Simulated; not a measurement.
# V_Si-N_C (−2) in a 54-atom cell of SiC (F-43m)

Wanted: the geometry of V_Si-N_C at charge −2 in SiC (F-43m), and the states that it brings. We take a cell of 54 host atoms with 1 site emptied and N put on another atom's site.

Method: plane-wave PAW DFT, r2SCAN; relaxation and single points of a defect supercell at fixed charge in a uniform background.

### Step 1. The starting structure

The cell holds 53 atoms: 26 Si, 26 C and 1 N. Its edges and angles: a = 9.242 Å, b = 9.242 Å, c = 9.242 Å, α = 60.0°, β = 60.0°, γ = 60.0°. It derives from SiC (space group F-43m). Nearest the centre at fractional (0.375, 0.542, 0.708): N30 at 0.94 Å, Si29 at 2.37 Å, Si25 at 2.37 Å, Si46 at 2.37 Å, C34 at 2.37 Å, C18 at 2.37 Å, C35 at 2.37 Å, C28 at 3.22 Å. The cell carries charge −2.

Coordinates:

```xyz
53
Lattice="0.0000 6.5349 6.5349 6.5349 0.0000 6.5349 6.5349 6.5349 0.0000" Properties=species:S:1:pos:R:3 pbc="T T T"
Si    0.0000    0.0000    0.0000
C     1.0891    1.0891    1.0891
Si    2.1783    2.1783    0.0000
C     3.2674    3.2674    1.0891
Si    4.3566    4.3566    0.0000
C     5.4457    5.4457    1.0891
Si    2.1783    0.0000    2.1783
C     3.2674    1.0891    3.2674
Si    4.3566    2.1783    2.1783
C     5.4457    3.2674    3.2674
Si    6.5349    4.3566    2.1783
C     7.6240    5.4457    3.2674
Si    4.3566    0.0000    4.3566
C     5.4457    1.0891    5.4457
Si    6.5349    2.1783    4.3566
C     7.6240    3.2674    5.4457
Si    8.7132    4.3566    4.3566
C     9.8023    5.4457    5.4457
Si    0.0000    2.1783    2.1783
C     1.0891    3.2674    3.2674
Si    2.1783    4.3566    2.1783
C     3.2674    5.4457    3.2674
Si    4.3566    6.5349    2.1783
C     5.4457    7.6240    3.2674
Si    2.1783    2.1783    4.3566
C     3.2674    3.2674    5.4457
Si    4.3566    4.3566    4.3566
C     5.4457    5.4457    5.4457
Si    6.5349    6.5349    4.3566
N     7.6240    7.6240    5.4457
Si    4.3566    2.1783    6.5349
C     5.4457    3.2674    7.6240
Si    6.5349    4.3566    6.5349
C     7.6240    5.4457    7.6240
C     9.8023    7.6240    7.6240
Si    0.0000    4.3566    4.3566
C     1.0891    5.4457    5.4457
Si    2.1783    6.5349    4.3566
C     3.2674    7.6240    5.4457
Si    4.3566    8.7132    4.3566
C     5.4457    9.8023    5.4457
Si    2.1783    4.3566    6.5349
C     3.2674    5.4457    7.6240
Si    4.3566    6.5349    6.5349
C     5.4457    7.6240    7.6240
Si    6.5349    8.7132    6.5349
C     7.6240    9.8023    7.6240
Si    4.3566    4.3566    8.7132
C     5.4457    5.4457    9.8023
Si    6.5349    6.5349    8.7132
C     7.6240    7.6240    9.8023
Si    8.7132    8.7132    8.7132
C     9.8023    9.8023    9.8023
```

The host's dielectric constants go in as inputs: 7.06 for the electrons alone, 10.43 with the ions, computed on the host (DFPT, PBEsol, on the r2SCAN cell), and a cell off the functional's own equilibrium shifts the ionic part.

The cell's shortest repeat is 9.2 Å.

The total moment is held at 1 μB.

### Step 2. Relaxation, r2SCAN

Random displacements of about 0.05 Å break the site symmetry at the start, so that the relaxation can reach a distorted minimum if there is one. Forces are taken on a 2×2×2 shifted mesh. The cell holds 2 electrons more than the neutral one, with a uniform background that keeps it neutral on the whole. The electron count is odd, so at least one spin is unpaired; this run locks the moment at 1 μB.

qm2_M1.relax/input.yaml reads:

```yaml
crystal:
  lattice:
    - [0.0, 2.17829624, 2.17829624]
    - [2.17829624, 0.0, 2.17829624]
    - [2.17829624, 2.17829624, 0.0]
  atoms:
    - { symbol: Si, position: [0.0, 0.0, 0.0] }
    - { symbol: C, position: [0.25, 0.25, 0.25] }
  supercell: [3, 3, 3]
  defects: [{ vacancy: 34 }, { substitution: { at: 29, symbol: "N" } }]
total_charge: -2
basis:
  ecutwfc: 500
  xc_grid: 2
hamiltonian:
  xc: r2scan
  pseudopotentials: { kind: paw, paw: { folder: soft_1 } }
kpoints:
  mp_grid: { grid: [2, 2, 2], shift: [0.5, 0.5, 0.5] }
magnetization:
  spin_polarized: true
  initial_magnetization: 1
  spin_locking: { lock_magnetization: hard }
scf:
  occupations: { method: fixed }
  max_iter: 60
output:
  forces: true
  charged_corrections:
    epsilon: 7.06
    static_epsilon: 10.43
    defect_position: [0.375, 0.541667, 0.708333]
relax:
  f_tol: 0.02
  max_steps: 80
  random_displacement: { amplitude: 0.05, seed: 2015 }
checkpoint:
  write: "../qm2_M1.relax.run"
  compress: false
  write_wavefunctions: true
  write_every: 100000
```

Run with:

```sh
> dft run input.yaml --threads 4 --pin off --max-ram 7536MiB --backend cpu --events-out ev --progress --plain --runs-dir out
```

Numbers of over 12 decimals in the logs are rounded to 6 here.

What it wrote:

```text
[... repeated set-up lines and file paths are left out, and long positions are rounded to six places ...]
Warning: This run holds its total moment fixed (magnetization.spin_locking.lock_magnetization: hard) and mixes its density by anderson or broyden (scf.mixing.algorithm, typed or taken by auto). [...]
Engine: dft, aarch64-unknown-linux-gnu
Pseudopotentials: kind: paw
Pseudopotential: Si, paw, valence charge 4, recommended cutoff 500 eV (meta_gga), soft_1/Si.paw
Pseudopotential: C, paw, valence charge 4, recommended cutoff 500 eV (meta_gga), soft_1/C.paw
Pseudopotential: N, paw, valence charge 5, recommended cutoff 500 eV (meta_gga), soft_1/N.paw
Functional definition: r2SCAN
  parameter k0 = 0.174
  parameter k1 = 0.065
  parameter a1 = 4.9479
  exchange = r2scan_x(k0 = k0, k1 = k1, a1 = a1)
  correlation = r2scan_c
Crystal: 53 atoms, lattice volume = 558.142 Å³
Basis set: ecut = 500 eV, 14163 PW (Γ), exchange–correlation on 144×144×144 points (8 copies of the dense FFT grid, shifted against one another)
Bands: 161, of which v1, the nominal top of the filled ones, is band 108 counted from 1 (107 counted from 0)
Symmetry: 1 space group operations
k-points: 4 of 8 (time reversal used)
Non-local potential: Si, projectors of the file, l = 0: 2, l = 1: 2, l = 2: 1
Non-local potential: C, projectors of the file, l = 0: 2, l = 1: 2, l = 2: 1
Non-local potential: N, projectors of the file, l = 0: 2, l = 1: 2, l = 2: 1
PAW form: soft (Blöchl's): semilocal exchange-correlation on the pseudo side does not see the compensation charge
PAW frozen core: Si, regenerated for the run's functional (the file was generated under x = pbe(κ = 0.804, μ = 0.219515), c = pbe(β = 0.066725))
PAW frozen core: C, regenerated for the run's functional (the file was generated under x = pbe(κ = 0.804, μ = 0.219515), c = pbe(β = 0.066725))
PAW frozen core: N, regenerated for the run's functional (the file was generated under x = pbe(κ = 0.804, μ = 0.219515), c = pbe(β = 0.066725))
PAW one-centre angular grid: Si, 302 points (default); XC on 160 Gauss nodes
PAW one-centre angular grid: C, 302 points (default); XC on 219 of its mesh's 2255 points in the sphere
PAW one-centre angular grid: N, 302 points (default); XC on 160 Gauss nodes
Initial density: superposition of atomic densities (chi_scale 0.1, normalization cell, long waves kept (reshape's long-wave potential 0.26 eV rms))
Starting moments: Σ|m| = 1 μB on 53 of 53 sites
Initial wavefunctions: pseudopotential atomic-orbital guess
Functional: x = r2scan, c = r2scan; τ floored in thin density (d = 2e-4 eV/Å³)
SCF iter   1: F=—  HF=-23566.395959 eV  |F-HF|=—  |Δ(HF+E_count)|=         —  Δρ=7.20e-2 (↑7.01e-2 ↓7.20e-2)  dr2=1.48e2  dr2_τ=3.67e0  dr2_m=3.44e-1  M=1.000 μB ∫|m|=1.016 μB  β_m=1.20  ethr=3.10e-3  ⟨swp⟩=5.0  Hψ=4497  notcnv=0  defer=400
preconditioner: auto → Resta (q_TF=auto, 2.327 Å⁻¹)  ε∞=3.9  [insulator: Δε(μ)=0.296 eV  Ē_g=13.490 eV  n_scr=112 (ndim 8)  ℏωp=23.0 eV  f_vac=0.000  ε∞_Penn≈3.9]
spin=Collinear: Resta preconditioning applied to the charge; magnetization (m = ρ↑ − ρ↓) channel mixes plain (no charge-response kernel on spin).
SCF iter   2: F=—  HF=-23538.855910 eV  |F-HF|=—  |Δ(HF+E_count)|=    2.75e1  Δρ=4.15e-2 (↑4.10e-2 ↓4.15e-2)  dr2=4.45e1  dr2_τ=2.60e-1  dr2_m=2.89e-1  M=1.000 μB ∫|m|=1.181 μB  β_m=1.20  ethr=3.10e-3  ⟨swp⟩=3.0  Hψ=2276  notcnv=0  defer=406  κ⁻¹=1.0e0(r=1)
SCF iter   3: F=—  HF=-23531.370544 eV  |F-HF|=—  |Δ(HF+E_count)|=    7.49e0  Δρ=1.88e-2 (↑1.88e-2 ↓1.82e-2)  dr2=6.23e0  dr2_τ=5.33e-2  dr2_m=7.22e-2  M=1.000 μB ∫|m|=1.381 μB  β_m=1.20  ethr=3.10e-3  ⟨swp⟩=3.2  Hψ=2118  notcnv=0  defer=407  κ⁻¹=1.3e-1(r=2)
SCF iter   4: F=—  HF=-23531.680267 eV  |F-HF|=—  |Δ(HF+E_count)|=   3.10e-1  Δρ=1.09e-2 (↑1.09e-2 ↓1.09e-2)  dr2=1.53e0  dr2_τ=9.79e-3  dr2_m=1.08e-2  M=1.000 μB ∫|m|=1.352 μB  β_m=1.20  ethr=2.90e-3  ⟨swp⟩=3.0  Hψ=1945  notcnv=0  defer=406  κ⁻¹=1.2e-2(r=3)
SCF iter   5: F=—  HF=-23531.904812 eV  |F-HF|=—  |Δ(HF+E_count)|=   2.25e-1  Δρ=6.23e-3 (↑5.89e-3 ↓6.23e-3)  dr2=5.39e-1  dr2_τ=3.06e-3  dr2_m=3.46e-3  M=1.000 μB ∫|m|=1.290 μB  β_m=1.20  ethr=7.09e-4  ⟨swp⟩=2.2  Hψ=1487  notcnv=0  defer=411  κ⁻¹=2.8e-3(r=4)
SCF iter   6: F=—  HF=-23531.959760 eV  |F-HF|=—  |Δ(HF+E_count)|=   5.49e-2  Δρ=1.98e-3 (↑1.98e-3 ↓1.76e-3)  dr2=6.44e-2  dr2_τ=6.34e-4  dr2_m=1.20e-3  M=1.000 μB ∫|m|=1.279 μB  β_m=1.20  ethr=2.50e-4  ⟨swp⟩=2.2  Hψ=1924  notcnv=0  defer=411  κ⁻¹=1.0e-3(r=5)
SCF iter   7: F=—  HF=-23531.975191 eV  |F-HF|=—  |Δ(HF+E_count)|=   1.54e-2  Δρ=1.51e-3 (↑8.47e-4 ↓1.51e-3)  dr2=2.91e-2  dr2_τ=2.87e-4  dr2_m=2.40e-3  M=1.000 μB ∫|m|=1.288 μB  β_m=1.20  ethr=3.00e-5  ⟨swp⟩=3.0  Hψ=1616  notcnv=0  defer=412  κ⁻¹=1.9e-4(r=6)
SCF iter   8: F=—  HF=-23531.979153 eV  |F-HF|=—  |Δ(HF+E_count)|=   3.96e-3  Δρ=1.14e-3 (↑6.31e-4 ↓1.14e-3)  dr2=1.93e-2  dr2_τ=1.38e-4  dr2_m=1.12e-3  M=1.000 μB ∫|m|=1.281 μB  β_m=1.20  ethr=1.35e-5  ⟨swp⟩=2.5  Hψ=1596  notcnv=0  defer=412  κ⁻¹=2.3e-5(r=7)
SCF iter   9: F=—  HF=-23531.980601 eV  |F-HF|=—  |Δ(HF+E_count)|=   1.45e-3  Δρ=3.36e-4 (↑3.36e-4 ↓3.22e-4)  dr2=1.80e-3  dr2_τ=2.02e-5  dr2_m=2.66e-5  M=1.000 μB ∫|m|=1.270 μB  β_m=1.20  ethr=8.99e-6  ⟨swp⟩=3.0  Hψ=1665  notcnv=0  defer=412  κ⁻¹=8.5e-6(r=8)
SCF iter  10: F=—  HF=-23531.980815 eV  |F-HF|=—  |Δ(HF+E_count)|=   2.14e-4  Δρ=2.28e-4 (↑2.08e-4 ↓2.28e-4)  dr2=6.58e-4  dr2_τ=5.55e-6  dr2_m=1.85e-5  M=1.000 μB ∫|m|=1.274 μB  β_m=1.20  ethr=8.39e-7  ⟨swp⟩=2.2  Hψ=1928  notcnv=0  defer=412  κ⁻¹=5.3e-6(r=8)
SCF iter  11: F=—  HF=-23531.981026 eV  |F-HF|=—  |Δ(HF+E_count)|=   2.11e-4  Δρ=9.98e-5 (↑8.89e-5 ↓9.98e-5)  dr2=1.25e-4  dr2_τ=1.13e-6  dr2_m=4.03e-6  M=1.000 μB ∫|m|=1.277 μB  β_m=1.20  ethr=3.06e-7  ⟨swp⟩=2.5  Hψ=1606  notcnv=0  defer=412  κ⁻¹=1.6e-5(r=8)
SCF iter  12: F=—  HF=-23531.981071 eV  |F-HF|=—  |Δ(HF+E_count)|=   4.56e-5  Δρ=5.09e-5 (↑4.33e-5 ↓5.09e-5)  dr2=3.69e-5  dr2_τ=2.54e-7  dr2_m=9.39e-7  M=1.000 μB ∫|m|=1.277 μB  β_m=1.20  ethr=5.82e-8  ⟨swp⟩=2.0  Hψ=1622  notcnv=0  defer=412  κ⁻¹=2.2e-5(r=8)
SCF iter  13: F=—  HF=-23531.981085 eV  |F-HF|=—  |Δ(HF+E_count)|=   1.36e-5  Δρ=1.48e-5 (↑1.48e-5 ↓1.35e-5)  dr2=3.39e-6  dr2_τ=3.51e-8  dr2_m=1.96e-7  M=1.000 μB ∫|m|=1.276 μB  β_m=1.20  ethr=4.65e-9  ⟨swp⟩=3.0  Hψ=3823  notcnv=0  κ⁻¹=9.1e-6(r=8)
SCF iter  14: F=-23531.981086 eV  HF=-23531.981086 eV  |F-HF|=3.38e-7  |Δ(HF+E_count)|=   1.38e-6  Δρ=9.15e-6 (↑8.07e-6 ↓9.15e-6)  dr2=1.26e-6  dr2_τ=9.01e-9  dr2_m=4.04e-8  M=1.000 μB ∫|m|=1.276 μB  ethr=1.58e-9  ⟨swp⟩=3.0  Hψ=2844  notcnv=0
SCF 1 converged in 14 iterations: F = -23531.981086 eV  dr2 = 1.26e-6
[...]
SCF iter   4: F=—  HF=-23535.073467 eV  |F-HF|=—  |Δ(HF+E_count)|=   2.17e-4  Δρ=6.37e-5 (↑2.69e-5 ↓6.37e-5)  dr2=5.78e-5  dr2_τ=4.37e-7  dr2_m=3.91e-6  M=1.000 μB ∫|m|=1.159 μB  β_m=1.20  ethr=1.54e-8  ⟨swp⟩=2.0  Hψ=1644  notcnv=0  defer=376  κ⁻¹=1.3e-2(r=3)
SCF iter   5: F=—  HF=-23535.073469 eV  |F-HF|=—  |Δ(HF+E_count)|=   1.72e-6  Δρ=4.60e-5 (↑2.56e-5 ↓4.60e-5)  dr2=3.44e-5  dr2_τ=1.72e-7  dr2_m=1.47e-6  M=1.000 μB ∫|m|=1.159 μB  β_m=1.20  ethr=1.54e-8  ⟨swp⟩=2.2  Hψ=1596  notcnv=0  defer=376  κ⁻¹=2.4e-3(r=4)
SCF iter   6: F=—  HF=-23535.073468 eV  |F-HF|=—  |Δ(HF+E_count)|=   1.12e-6  Δρ=8.93e-6 (↑7.68e-6 ↓8.93e-6)  dr2=1.26e-6  dr2_τ=8.98e-9  dr2_m=3.67e-8  M=1.000 μB ∫|m|=1.159 μB  β_m=1.20  ethr=1.54e-8  ⟨swp⟩=2.5  Hψ=1658  notcnv=0  defer=376  κ⁻¹=7.0e-5(r=5)
SCF iter   7: F=—  HF=-23535.073468 eV  |F-HF|=—  |Δ(HF+E_count)|=   2.24e-7  Δρ=3.79e-6 (↑3.79e-6 ↓3.78e-6)  dr2=2.84e-7  dr2_τ=1.51e-9  dr2_m=3.06e-9  M=1.000 μB ∫|m|=1.159 μB  β_m=1.20  ethr=5.87e-10  ⟨swp⟩=2.0  Hψ=1683  notcnv=0  defer=376  κ⁻¹=5.0e-5(r=6)
SCF iter   8: F=—  HF=-23535.073468 eV  |F-HF|=—  |Δ(HF+E_count)|=   6.34e-8  Δρ=1.68e-6 (↑1.57e-6 ↓1.68e-6)  dr2=4.50e-8  dr2_τ=3.37e-10  dr2_m=1.16e-9  M=1.000 μB ∫|m|=1.159 μB  β_m=1.20  ethr=4.65e-11  ⟨swp⟩=4.0  Hψ=3645  notcnv=0  κ⁻¹=3.9e-5(r=7)
SCF iter   9: F=-23535.073468 eV  HF=-23535.073468 eV  |F-HF|=1.64e-9  |Δ(HF+E_count)|=   1.49e-8  Δρ=8.07e-7 (↑7.35e-7 ↓8.07e-7)  dr2=1.14e-8  dr2_τ=7.61e-11  dr2_m=2.98e-10  M=1.000 μB ∫|m|=1.159 μB  ethr=2.09e-11  ⟨swp⟩=3.8  Hψ=2981  notcnv=0
SCF 8 converged in 9 iterations: F = -23535.073468 eV  dr2 = 1.14e-8
relax step   8: F+E_penalty+E_count = -23535.07346786 eV  Δ(F+E_penalty+E_count) = -1.785e-4 eV  max|allowed force component| = 1.322e-3 eV/Å  Δτ_max = 0.0022 Å  (9 SCF iters, accepted)
NSCF: frozen V_eff on 4 k-points
the band table was solved once a step of the walk had ended and its energy, with any forces and stress, was formed, with the checks that follow a solve (7749 applications of the Hamiltonian). They found nothing against the state; [...]
iter 1 solved again at ethr=5.30e-12 eV; its pass at ethr=3.10e-3 eV (dr2=1.14e-8 eV) is discarded
SCF iter   1: F=—  HF=-23535.073468 eV  |F-HF|=—  |Δ(HF+E_count)|=         —  Δρ=8.06e-7 (↑7.35e-7 ↓8.06e-7)  dr2=1.14e-8  dr2_τ=7.61e-11  dr2_m=2.98e-10  M=1.000 μB ∫|m|=1.159 μB  β_m=1.20  ethr=5.30e-12  ⟨swp⟩=1.0  Hψ=3600  notcnv=0
SCF iter   2: F=-23535.073468 eV  HF=-23535.073468 eV  |F-HF|=3.24e-10  |Δ(HF+E_count)|=   2.06e-9  Δρ=6.17e-7 (↑5.29e-7 ↓6.17e-7)  dr2=7.71e-9  dr2_τ=3.58e-11  dr2_m=1.07e-10  M=1.000 μB ∫|m|=1.159 μB  ethr=5.30e-12  ⟨swp⟩=3.0  Hψ=2227  notcnv=0
SCF 9 converged in 2 iterations: F = -23535.073468 eV  dr2 = 7.71e-9
NSCF: frozen V_eff on 4 k-points
the band table was solved once a step of the walk had ended and its energy, with any forces and stress, was formed, with the checks that follow a solve (4846 applications of the Hamiltonian). They found nothing against the state; [...]
SCF converged after 2 iterations
Stability not checked: this state was not tested for a lower state beside it, because the mixer in use, unlike msr1, does not test its closes by its own steps (another_mixer; see scf.mixing.algorithm and scf.lower_state_search)
Magnetization: 1.0000 μB (108.0000 up, 107.0000 down)
Absolute magnetization: 1.1613 μB (∫|ρ↑−ρ↓|, with the PAW one-centre terms)
Spin contamination: 0.0123 ħ² per cell (⟨S²⟩ above its minimum at these occupations)
Per-site moments (μB) at R_I (Å): [(-0.000162262, 0.775751), (0.000548342, 0.779399), (-0.000122397, 0.775941), [... 50 left out ...]
Free energy (F): -23535.073468 eV
Harris-Foulkes:  -23535.073468 eV  (|F-HF|=3.24e-10)
Internal energy: -23535.073468 eV  (E = F + TS)
E sigma→0 (E₀):  -23535.073468 eV
Fermi energy:    10.540920 (↑ 10.070298, ↓ 10.540920) eV
--- Per-component energies (eV) ---
  E_band       = 604.675548
  E_kinetic    = 3635.168571
  E_local      = -2863.327083  (includes V_loc(G=0)·N_el)
  E_nonlocal   = 1184.800255
  E_hartree    = 968.484020
  E_xc         = -2713.946744
  E_vxc        = -3171.666230  (∫ρ·V_xc dr)
  E_paw        = -16249.256660  (= ΣΔE_a)
  E_vpaw       = -266.420847  (= ΣTr[D̂ρ^β])
  E_aug_tail   = 0.000365  (compensation charges beyond the density's cutoff)
  E_vtau       = 149.152485  (kinetic-family band-sum trace: ∫τ·v_τ [+ j·A + Jᵃ·Aᵃ] dr)
  E_ewald      = -7494.335245
  E_core_change = -2.660946  (= ΣΔE_core)
  E_smearing   = -0.000000  (= −TS)
  E_closure    = -0.000000  (closes the sum)
  E_deformation_potential = -35.210115  (in the stress; not in F)
  Σ components = -23535.073468   (vs F -23535.073468, Δ=0.00e0)
--- Forces (eV/Å), atoms counted from 1 ---
  atom   1  Si    -0.00000914    -0.00031553    -0.00037444
  atom   2  C     -0.00024614    -0.00012307     0.00034728
  [... 10 atoms left out ...]
  atom  13  Si     0.00044928     0.00009277    -0.00033494
  [... 4 atoms left out ...]
  atom  18  C     -0.00071543     0.00037947    -0.00029548
  [... 6 atoms left out ...]
  atom  25  Si     0.00135984     0.00038484    -0.00002239
  [... 3 atoms left out ...]
  atom  29  Si     0.00007992    -0.00071527     0.00092536
  atom  30  N     -0.00084502     0.00034361     0.00043928
  atom  31  Si     0.00043869     0.00089755    -0.00055414
  [... 2 atoms left out ...]
  atom  34  C      0.00009463    -0.00028151     0.00050275
  atom  35  C     -0.00014329     0.00048668     0.00030056
  [... 10 atoms left out ...]
  atom  46  Si     0.00084711    -0.00118535    -0.00023806
  [... 5 atoms left out ...]
  atom  52  Si    -0.00018614    -0.00109265     0.00028087
  [... 1 atom left out ...]
  max |Σ_I F_I| component: 2.67e-3 eV/Å
--- Charged-cell corrections in eV (Makov–Payne, q = -2.000 e, ε = 10.430) ---
  F (periodic)     = -23535.073468  (uncorrected; the corrections below are reported, never added to it)
  E_corr1          = +0.968625  (monopole, q²α_M/2εL)
  F Makov-Payne    = -23534.104843  (F + E_corr1; no measured alignment; for a localised charge, not one spread in a band: unchecked)
  no potential alignment in this run, which stands beside a crystal: run the host's input off dft write-host-input, and read the two finished runs by dft place-levels (neither reads a slab, a wire or a sheet, whose cell leaves a vacuum)
--- Band table (eV; the first three rows and the last of 8) ---
  k-point 0 ↑: bands = ["-7.8611", "-6.8369", "-5.9006", "-5.3475", [... 153 left out ...] "17.8547", "17.9168", "17.9386", "18.0524"]
  k-point 1 ↑: bands = ["-7.8185", "-6.6440", "-6.2384", "-5.8990", [... 153 left out ...] "17.5836", "17.6299", "17.8071", "17.8368"]
  [... further k-points left out ...]
--- Relaxed structure (8 steps of the walk, 7 accepted, 0 SCFs on fresh bases) ---
  F+E_penalty+E_count = -23535.07346786 eV   max|allowed force component| = 1.322e-3 eV/Å
  atoms:
    - { symbol: Si, position: [0.000224, -0.000267, -0.000966] }
    - { symbol: C, position: [0.082828, 0.083761, 0.083285] }
    [... 10 atoms left out ...]
    - { symbol: Si, position: [0.002929, 0.669665, -0.006869] }
    [... 4 atoms left out ...]
    - { symbol: C, position: [0.065932, 0.757266, 0.754611] }
    [... 6 atoms left out ...]
    - { symbol: Si, position: [0.336191, 0.333903, -0.006659] }
    [... 3 atoms left out ...]
    - { symbol: Si, position: [0.336056, 0.333704, 0.669990] }
    - { symbol: N, position: [0.425918, 0.387556, 0.759852] }
    - { symbol: Si, position: [0.334410, 0.670069, -0.007669] }
    [... 2 atoms left out ...]
    - { symbol: C, position: [0.420671, 0.757244, 0.399900] }
    - { symbol: C, position: [0.420966, 0.756687, 0.754901] }
    [... 10 atoms left out ...]
    - { symbol: Si, position: [0.659419, 0.333903, 0.670118] }
    [... 5 atoms left out ...]
    - { symbol: Si, position: [0.658403, 0.670066, 0.668345] }
    [... 1 atom left out ...]
```

Run time: 6.8 min. Hardware: 4 threads of Arm Neoverse V2, shared host; peak memory 3.2 GiB.

Relaxation path:

```
step  energy less that of the first step (eV)  largest force component (eV/Å)
   1                                   0.0000                          2.8121
   2                                  -2.3722                          1.5635
   3                                  -3.0735                          0.2938
   4                                  -3.0903                          0.0584
   5                                  -3.0917                          0.0406
   6                                  -3.0922                          0.0352
   7                                  -3.0919                          0.0594
   8                                  -3.0924                          0.0013
```

Relaxation step 7 was tried and not accepted.

The atoms that moved most (Å, from the sites as typed, ahead of the random displacement, the mean shift of all atoms taken out):

```
atom      dx      dy      dz  length
 N30  -0.128   0.129  -0.128   0.223
 C18   0.075  -0.080  -0.065   0.127
 C34  -0.065  -0.080   0.075   0.127
 C35   0.073   0.064   0.073   0.122
Si31  -0.030  -0.039   0.031   0.058
Si52   0.031  -0.039  -0.030   0.058
Si13  -0.028  -0.022   0.040   0.054
Si50   0.040  -0.022  -0.028   0.053
```

The largest force component ends at 0.0013 eV/Å, within the tolerance of 0.02 eV/Å. The energy fell by 3.09 eV, counted from the randomly displaced start.

Neighbours of the ideal centre at the end:

```
atom  distance (Å)
 N30         1.163
Si46         2.329
Si25         2.332
Si29         2.334
 C35         2.489
 C34         2.496
 C18         2.500
Si52         3.179
Si50         3.180
Si31         3.182
Si13         3.185
Si33         3.190
Si17         3.193
 C45         3.194
 C47         3.196
 C28         3.198
```

[end of part 1 of 2]

[Logs are printed without paths, hosts, clocks, repeated set-up lines and the standing remarks that a program may print on its own settings, such as how far it seeks lower states.]

[Hosts, paths, dates, database ids (printed as entryN), source tags and the programs' standing remarks are cut or masked in the printed files.]

[A defect's name tells the site on which it was built; relaxed atoms can leave that site.]

[For some hosts the program warned that the k-mesh of the response run may be too coarse for force constants and the static dielectric constant; such warnings are not shown here.]
